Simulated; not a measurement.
# Grüneisen parameters and expansion of GaSb (F-43m), part 3 of 4

Wanted: mode Grüneisen parameters of GaSb and a free-energy fit over volumes.

DFT LDA, scalar-relativistic, plane waves, PAW.

So far, highest frequency (cm⁻¹): step 5 (phonons, occupations Methfessel-Paxton, smearing width 0.15 …) 230.

The database entry behind the starting cell differs from later determinations by our own check (about 0.4 % long), so it need not match the best structure at ambient conditions.

### Step 7. Lattice dynamics at this volume, occupations Methfessel-Paxton, smearing width 0.15 eV

The same q-mesh and k-mesh are kept at every volume, so that much of their error can cancel in the differences.

Contents of input.yaml:

```yaml
crystal:
  lattice:
    - [0.0, 3.0393066564, 3.0393066564]
    - [3.0393066564, 0.0, 3.0393066564]
    - [3.0393066564, 3.0393066564, 0.0]
  atoms:
    - { symbol: Ga, position: [0.0, 0.0, 0.0] }
    - { symbol: Sb, position: [0.25, 0.25, 0.25] }
kpoints:
  mp_grid: { grid: [12, 12, 12] }
hamiltonian:
  xc: lda
scf:
  occupations: { method: methfessel_paxton, width: 0.15 }
output:
  eigenvalues: true
phonons:
  method: dfpt
  qmesh: [4, 4, 4]
  temperatures: { t_max: 1000, t_step: 50 }
  qpath:
    path:
      - [[0.0, 0.0, 0.0], [-0.5, -0.5, 0.0], [-0.375, -0.375, 0.25]]
      - [[-0.375, 0.0, 0.375], [0.0, 0.0, 0.0], [0.0, 0.0, 0.5], [-0.5, -0.25, 0.25], [-0.5, -0.5, 0.0]]
    npoints: 10
```

Command:

```bash
$ dft run input.yaml --threads 4 --pin off --max-ram 8192MiB --backend cpu --events-out ev --progress --plain --runs-dir out
```

Numbers of over 12 decimals in the logs are rounded to 6 here.

Output:

```text
[...]
Crystal: 2 atoms, lattice volume = 56.150 Å³
Basis set: ecut = 420 eV, 1067 PW (Γ), exchange–correlation on 60×60×60 points (8 copies of the dense FFT grid, shifted against one another)
Bands: 18, of which v1, the nominal top of the filled ones, is band 14 counted from 1 (13 counted from 0)
Symmetry: 24 space group operations
k-points: 72 of 1728 (time reversal used)
[...]
k-point 71: bands = [... 10 lower, -1.4855, 0.8479, 4.1969, 4.4201, 11.3266, 11.9136, 12.0301, 12.3633]
[...]
ASR residual: 1.021e-5 → 0.000e0 eV/Å²; symmetrization residual: 1.886e-5 eV/Å²
  ASR residual per site (eV/Å²): 1.02e-5 5.94e-6
  Γ frequencies (cm⁻¹): 0.00 0.00 0.00 218.71 218.71 218.71
--- Phonons (arbitrary-q DFPT): 8 irreducible q on the 4×4×4 mesh ---
[...]
interpolated dispersion: 62 rows × 6 modes
[...]
[key lines of the parts left out:]
SCF converged after 9 iterations
Free energy (F): -10043.051067 eV
Fermi energy:    7.651274 eV
```

Wall time 5.1 min (4 threads of Arm Neoverse V2, shared host); peak memory 3.9 GiB; 20 min of CPU time.

No mode is imaginary beyond numerical noise at the solved wavevectors. The highest zone-centre mode (no LO–TO term) moved by -2.2 % for a volume change of +1.5 %.

### Step 8. Single point at a scaled cell, V/V0 0.985

Symmetry fixes every atom, so a single point at the scaled cell gives the energy and pressure of this member.

The cell differs from the one that the last finished run ended in (a 4.298 → 4.255 Å, b 4.298 → 4.255 Å, c 4.298 → 4.255 Å).

input.yaml, the sections that differ from step 7:

```yaml
crystal:
  lattice:
    - [0.0, 3.0090627928, 3.0090627928]
    - [3.0090627928, 0.0, 3.0090627928]
    - [3.0090627928, 3.0090627928, 0.0]
  atoms:
    - { symbol: Ga, position: [0.0, 0.0, 0.0] }
    - { symbol: Sb, position: [0.25, 0.25, 0.25] }
output:
  forces: true
  stress: true
  eigenvalues: true
# kpoints, hamiltonian, scf: as in step 7
# phonons: removed
```

Output:

```text
[...]
Crystal: 2 atoms, lattice volume = 54.491 Å³
Basis set: ecut = 420 eV, 1067 PW (Γ)
Bands: 18, of which v1, the nominal top of the filled ones, is band 14 counted from 1 (13 counted from 0)
Symmetry: 24 space group operations
[...]
k-points: 72 of 1728 (time reversal used)
[...]
--- Band table (eV; the first three rows and the last of 72) ---
  k-point 0: bands = [... 10 lower, -3.8472, 8.0419, 8.0419, 8.0419, 8.2185, 10.8042, 10.8042, 10.8042]
  k-point 1: bands = [... 10 lower, -3.7714, 6.7346, 7.9077, 7.9077, 9.0306, 10.9855, 10.9855, 11.0846]
  k-point 2: bands = [... 10 lower, -3.5484, 5.2651, 7.6077, 7.6077, 9.0921, 11.3783, 11.3783, 12.0623]
  k-point 71: bands = [... 10 lower, -1.1675, 1.1209, 4.4572, 4.6844, 11.8417, 12.3309, 12.5071, 12.7643]
[key lines of the parts left out:]
SCF converged after 6 iterations
Free energy (F): -10043.050931 eV
Fermi energy:    8.076727 eV
P = ⅓ Tr σ = 0.8681 GPa (8.681 kbar)
```

Wall time 1.4 s (4 threads); peak memory 0.4 GiB; 4.9 s of CPU time.

The run ends at a pressure of 0.87 GPa.

### Step 9. Phonons, occupations Methfessel-Paxton, smearing width 0.15 eV (run 2)

The same q-mesh and k-mesh are kept at every volume, so that much of their error can cancel in the differences.

input.yaml, the sections that differ from step 8:

```yaml
output:
  eigenvalues: true
phonons:
  method: dfpt
  qmesh: [4, 4, 4]
  temperatures: { t_max: 1000, t_step: 50 }
  qpath:
    path:
      - [[0.0, 0.0, 0.0], [-0.5, -0.5, 0.0], [-0.375, -0.375, 0.25]]
      - [[-0.375, 0.0, 0.375], [0.0, 0.0, 0.0], [0.0, 0.0, 0.5], [-0.5, -0.25, 0.25], [-0.5, -0.5, 0.0]]
    npoints: 10
# crystal, kpoints, hamiltonian, scf: as in step 8
```

Output:

```text
[...]
Crystal: 2 atoms, lattice volume = 54.491 Å³
Basis set: ecut = 420 eV, 1067 PW (Γ), exchange–correlation on 60×60×60 points (8 copies of the dense FFT grid, shifted against one another)
Bands: 18, of which v1, the nominal top of the filled ones, is band 14 counted from 1 (13 counted from 0)
Symmetry: 24 space group operations
k-points: 72 of 1728 (time reversal used)
[...]
optical modes at Γ + LO–TO along q̂ = [0.0000, 1.0000, 0.0000]:
      ω (cm⁻¹)  modes    IR ((D/Å)²/amu)
        228.47      2             2.7153
        234.59      1             1.3576
  optical modes at Γ + LO–TO along q̂ = [0.0000, 0.0000, 1.0000]:
      ω (cm⁻¹)  modes    IR ((D/Å)²/amu)
        228.47      2             2.7153
        234.59      1             1.3576
--- Phonons (arbitrary-q DFPT): 8 irreducible q on the 4×4×4 mesh ---
[...]
interpolated dispersion: 63 rows × 6 modes
[...]
[key lines of the parts left out:]
SCF converged after 8 iterations
Free energy (F): -10043.050932 eV
Fermi energy:    8.076674 eV
```

Run time: 5.6 min. Hardware: 4 threads; peak memory 3.8 GiB; 22 min of CPU time.

LO-TO term included. Phonon branches along the path, in cm⁻¹:

```tsv
point	branch 1	branch 2	branch 3	branch 4	branch 5	branch 6
Γ	0	0	0	228	228	235
halfway	50	50	104	217	217	230
X	51	51	163	211	215	215
halfway	54	61	158	203	215	219
U	58	75	148	191	215	222
jump to K	58	75	148	191	215	222
halfway	43	67	104	216	222	226
Γ	0	0	0	228	228	235
halfway	37	37	102	225	225	227
L	42	42	156	206	224	224
halfway	58	71	142	193	219	223
W	75	78	143	185	216	220
halfway	63	64	154	198	217	218
X	51	51	163	211	215	215
```

The phonon branches as a text plot (rows in cm⁻¹):

```
    230 |********           *****************
    220 |   **** ***  ************          *********************
    210 |       ************   *               ***             **
    201 |              **    **                   ****        *
    191 |                ****                         ***   **
    181 |                                                ***
    171 |
    161 |           ****                                      ***
    152 |         **    ***                     *****       **
    142 |                  *                   *     *******
    132 |        *          ***               *
    122 |       *                            *
    113 |                      *
    103 |      *                *           *
     93 |                        *
     83 |    **                            *
     73 |                *******  **                  ********
     64 |   *          **  *    *         *          * **    **
     54 |      ************ **** *  *              ****        **
     44 |  * **                 * **     *   ********
     34 |   *                    *         **
     24 | **                      ****  * *
     15 | *                          *   *
      5 |*                            ***
         Γ           X  U|K            Γ         L        W     X
```

No mode is imaginary beyond numerical noise at the solved wavevectors. The highest zone-centre mode (no LO–TO term) moved by +2.2 % for a volume change of -1.5 %.

### Step 10. Single point at a scaled cell, V/V0 1.03

Symmetry fixes every atom, so a single point at the scaled cell gives the energy and pressure of this member.

input.yaml, the sections that differ from step 9:

```yaml
crystal:
  lattice:
    - [0.0, 3.0542054565, 3.0542054565]
    - [3.0542054565, 0.0, 3.0542054565]
    - [3.0542054565, 3.0542054565, 0.0]
  atoms:
    - { symbol: Ga, position: [0.0, 0.0, 0.0] }
    - { symbol: Sb, position: [0.25, 0.25, 0.25] }
output:
  forces: true
  stress: true
  eigenvalues: true
# kpoints, hamiltonian, scf: as in step 9
# phonons: removed
```

Output:

```text
[...]
Crystal: 2 atoms, lattice volume = 56.980 Å³
Basis set: ecut = 420 eV, 1139 PW (Γ)
Bands: 18, of which v1, the nominal top of the filled ones, is band 14 counted from 1 (13 counted from 0)
Symmetry: 24 space group operations
[...]
k-points: 72 of 1728 (time reversal used)
[...]
--- Band table (eV; the first three rows and the last of 72) ---
  k-point 0: bands = [... 10 lower, -4.1241, 7.3009, 7.4457, 7.4457, 7.4457, 10.2195, 10.2195, 10.2195]
  k-point 1: bands = [... 10 lower, -4.0524, 6.0619, 7.3219, 7.3219, 8.2449, 10.3892, 10.3892, 10.4556]
  k-point 2: bands = [... 10 lower, -3.8417, 4.6739, 7.0423, 7.0423, 8.3575, 10.7617, 10.7617, 11.3301]
  k-point 71: bands = [... 10 lower, -1.6376, 0.7174, 4.0725, 4.2938, 11.0792, 11.7138, 11.8014, 12.1714]
[key lines of the parts left out:]
SCF converged after 6 iterations
Free energy (F): -10043.045060 eV
Fermi energy:    7.455752 eV
P = ⅓ Tr σ = -1.5218 GPa (-15.218 kbar)
```

Wall time 1.4 s (4 threads); peak memory 0.4 GiB.

The run ends at a pressure of -1.52 GPa.

### Step 11. Phonons, occupations Methfessel-Paxton, smearing width 0.15 eV (run 3)

The same q-mesh and k-mesh are kept at every volume, so that much of their error can cancel in the differences.

input.yaml, the sections that differ from step 10:

```yaml
output:
  eigenvalues: true
phonons:
  method: dfpt
  qmesh: [4, 4, 4]
  temperatures: { t_max: 1000, t_step: 50 }
  qpath:
    path:
      - [[0.0, 0.0, 0.0], [-0.5, -0.5, 0.0], [-0.375, -0.375, 0.25]]
      - [[-0.375, 0.0, 0.375], [0.0, 0.0, 0.0], [0.0, 0.0, 0.5], [-0.5, -0.25, 0.25], [-0.5, -0.5, 0.0]]
    npoints: 10
# crystal, kpoints, hamiltonian, scf: as in step 10
```

Output:

```text
[...]
Crystal: 2 atoms, lattice volume = 56.980 Å³
Basis set: ecut = 420 eV, 1139 PW (Γ), exchange–correlation on 60×60×60 points (8 copies of the dense FFT grid, shifted against one another)
Bands: 18, of which v1, the nominal top of the filled ones, is band 14 counted from 1 (13 counted from 0)
Symmetry: 24 space group operations
k-points: 72 of 1728 (time reversal used)
[...]
k-point 71: bands = [... 10 lower, -1.6376, 0.7174, 4.0725, 4.2938, 11.0792, 11.7137, 11.8014, 12.1713]
[...]
ASR residual: 1.048e-5 → 0.000e0 eV/Å²; symmetrization residual: 1.955e-5 eV/Å²
  ASR residual per site (eV/Å²): 1.05e-5 9.56e-6
  Γ frequencies (cm⁻¹): 0.00 0.00 0.00 214.36 214.36 214.36
--- Phonons (arbitrary-q DFPT): 8 irreducible q on the 4×4×4 mesh ---
[...]
interpolated dispersion: 62 rows × 6 modes
[...]
[key lines of the parts left out:]
SCF converged after 8 iterations
Free energy (F): -10043.045061 eV
Fermi energy:    7.455710 eV
```

The job ended after 5.2 min (4 threads; peak memory 3.9 GiB).

No mode is imaginary beyond numerical noise at the solved wavevectors. The highest zone-centre mode (no LO–TO term) moved by -4.1 % for a volume change of +3.0 %.

### Step 12. A cell at another volume, V/V0 0.97

Symmetry fixes every atom, so a single point at the scaled cell gives the energy and pressure of this member.

The cell differs from the one that the last finished run ended in (a 4.319 → 4.234 Å, b 4.319 → 4.234 Å, c 4.319 → 4.234 Å).

input.yaml, the sections that differ from step 11:

```yaml
crystal:
  lattice:
    - [0.0, 2.9937101645, 2.9937101645]
    - [2.9937101645, 0.0, 2.9937101645]
    - [2.9937101645, 2.9937101645, 0.0]
  atoms:
    - { symbol: Ga, position: [0.0, 0.0, 0.0] }
    - { symbol: Sb, position: [0.25, 0.25, 0.25] }
output:
  forces: true
  stress: true
  eigenvalues: true
# kpoints, hamiltonian, scf: as in step 11
# phonons: removed
```

Output:

```text
[...]
Crystal: 2 atoms, lattice volume = 53.661 Å³
Basis set: ecut = 420 eV, 1067 PW (Γ)
Bands: 18, of which v1, the nominal top of the filled ones, is band 14 counted from 1 (13 counted from 0)
Symmetry: 24 space group operations
[...]
k-points: 72 of 1728 (time reversal used)
[...]
--- Band table (eV; the first three rows and the last of 72) ---
  k-point 0: bands = [... 10 lower, -3.7495, 8.2536, 8.2536, 8.2536, 8.5434, 11.0110, 11.0110, 11.0110]
  k-point 1: bands = [... 10 lower, -3.6723, 6.9679, 8.1156, 8.1156, 9.3125, 11.1966, 11.1966, 11.3088]
  k-point 2: bands = [... 10 lower, -3.4450, 5.4718, 7.8084, 7.8084, 9.3524, 11.5965, 11.5965, 12.3239]
  k-point 71: bands = [... 10 lower, -1.0014, 1.2640, 4.5934, 4.8227, 12.1100, 12.5489, 12.7560, 12.9738]
[key lines of the parts left out:]
SCF converged after 6 iterations
Free energy (F): -10043.044057 eV
Fermi energy:    8.473474 eV
P = ⅓ Tr σ = 1.8251 GPa (18.251 kbar)
```

It took 1.3 s on 4 threads; peak memory 0.4 GiB.

The run ends at a pressure of 1.83 GPa.

### Step 13. Lattice dynamics at this volume, occupations fixed

The same q-mesh and k-mesh are kept at every volume, so that much of their error can cancel in the differences.

input.yaml, the sections that differ from step 12:

```yaml
scf:
  occupations: { method: fixed }
output:
  eigenvalues: true
phonons:
  method: dfpt
  qmesh: [4, 4, 4]
  temperatures: { t_max: 1000, t_step: 50 }
  qpath:
    path:
      - [[0.0, 0.0, 0.0], [-0.5, -0.5, 0.0], [-0.375, -0.375, 0.25]]
      - [[-0.375, 0.0, 0.375], [0.0, 0.0, 0.0], [0.0, 0.0, 0.5], [-0.5, -0.25, 0.25], [-0.5, -0.5, 0.0]]
    npoints: 10
# crystal, kpoints, hamiltonian: as in step 12
```

Output:

```text
[...]
Crystal: 2 atoms, lattice volume = 53.661 Å³
Basis set: ecut = 420 eV, 1067 PW (Γ), exchange–correlation on 60×60×60 points (8 copies of the dense FFT grid, shifted against one another)
Bands: 18, of which v1, the nominal top of the filled ones, is band 14 counted from 1 (13 counted from 0)
Symmetry: 24 space group operations
k-points: 72 of 1728 (time reversal used)
[...]
optical modes at Γ + LO–TO along q̂ = [0.0000, 1.0000, 0.0000]:
      ω (cm⁻¹)  modes    IR ((D/Å)²/amu)
        234.73      2             2.5733
        240.79      1             1.2866
  optical modes at Γ + LO–TO along q̂ = [0.0000, 0.0000, 1.0000]:
      ω (cm⁻¹)  modes    IR ((D/Å)²/amu)
        234.73      2             2.5733
        240.79      1             1.2866
--- Phonons (arbitrary-q DFPT): 8 irreducible q on the 4×4×4 mesh ---
[...]
interpolated dispersion: 63 rows × 6 modes
[...]
[key lines of the parts left out:]
SCF converged after 9 iterations
Free energy (F): -10043.044086 eV
Fermi energy:    8.253481 eV
```

Wall time 5.1 min (4 threads); peak memory 3.8 GiB; 20 min of CPU time.

No mode is imaginary beyond numerical noise at the solved wavevectors. The highest zone-centre mode (no LO–TO term) moved by +5.0 % for a volume change of -3.0 %.

### Step 14. A cell at another volume, V/V0 1.05

Symmetry fixes every atom, so a single point at the scaled cell gives the energy and pressure of this member.

The cell differs from the one that the last finished run ended in (a 4.234 → 4.347 Å, b 4.234 → 4.347 Å, c 4.234 → 4.347 Å).

Contents of input.yaml:

```yaml
crystal:
  lattice:
    - [0.0, 3.073847189, 3.073847189]
    - [3.073847189, 0.0, 3.073847189]
    - [3.073847189, 3.073847189, 0.0]
  atoms:
    - { symbol: Ga, position: [0.0, 0.0, 0.0] }
    - { symbol: Sb, position: [0.25, 0.25, 0.25] }
kpoints:
  mp_grid: { grid: [12, 12, 12] }
hamiltonian:
  xc: lda
scf:
  occupations: { method: methfessel_paxton, width: 0.15 }
output:
  forces: true
  stress: true
  eigenvalues: true
```

Output:

```text
[...]
Crystal: 2 atoms, lattice volume = 58.087 Å³
Basis set: ecut = 420 eV, 1139 PW (Γ)
Bands: 18, of which v1, the nominal top of the filled ones, is band 14 counted from 1 (13 counted from 0)
Symmetry: 24 space group operations
[...]
k-points: 72 of 1728 (time reversal used)
[...]
--- Band table (eV; the first three rows and the last of 72) ---
  k-point 0: bands = [... 10 lower, -4.2401, 6.9184, 7.1980, 7.1980, 7.1980, 9.9753, 9.9753, 9.9753]
  k-point 1: bands = [... 10 lower, -4.1701, 5.7746, 7.0784, 7.0784, 7.9231, 10.1402, 10.1402, 10.1949]
  k-point 2: bands = [... 10 lower, -3.9646, 4.4239, 6.8071, 6.8071, 8.0519, 10.5043, 10.5043, 11.0276]
  k-point 71: bands = [... 10 lower, -1.8338, 0.5492, 3.9123, 4.1310, 10.7592, 11.4560, 11.5061, 11.9236]
[key lines of the parts left out:]
SCF converged after 6 iterations
Free energy (F): -10043.031423 eV
Fermi energy:    7.212833 eV
P = ⅓ Tr σ = -2.4103 GPa (-24.103 kbar)
```

The job ended after 1.4 s (4 threads; peak memory 0.41 GiB).

The run ends at a pressure of -2.41 GPa.

[end of part 3 of 4]

[Logs are printed without paths, hosts, clocks, repeated set-up lines and the standing remarks that a program may print on its own settings, such as how far it seeks lower states.]

[Hosts, paths, dates, database ids (printed as entryN), source tags and the programs' standing remarks are cut or masked in the printed files.]

[A step with changed settings may run another functional than the one named; its input shows which.]

[Pressures of single members of a volume series are the stress at the run's cutoff; with an incomplete basis they can lie off −dE/dV of the same runs, and they are not shown converged.]
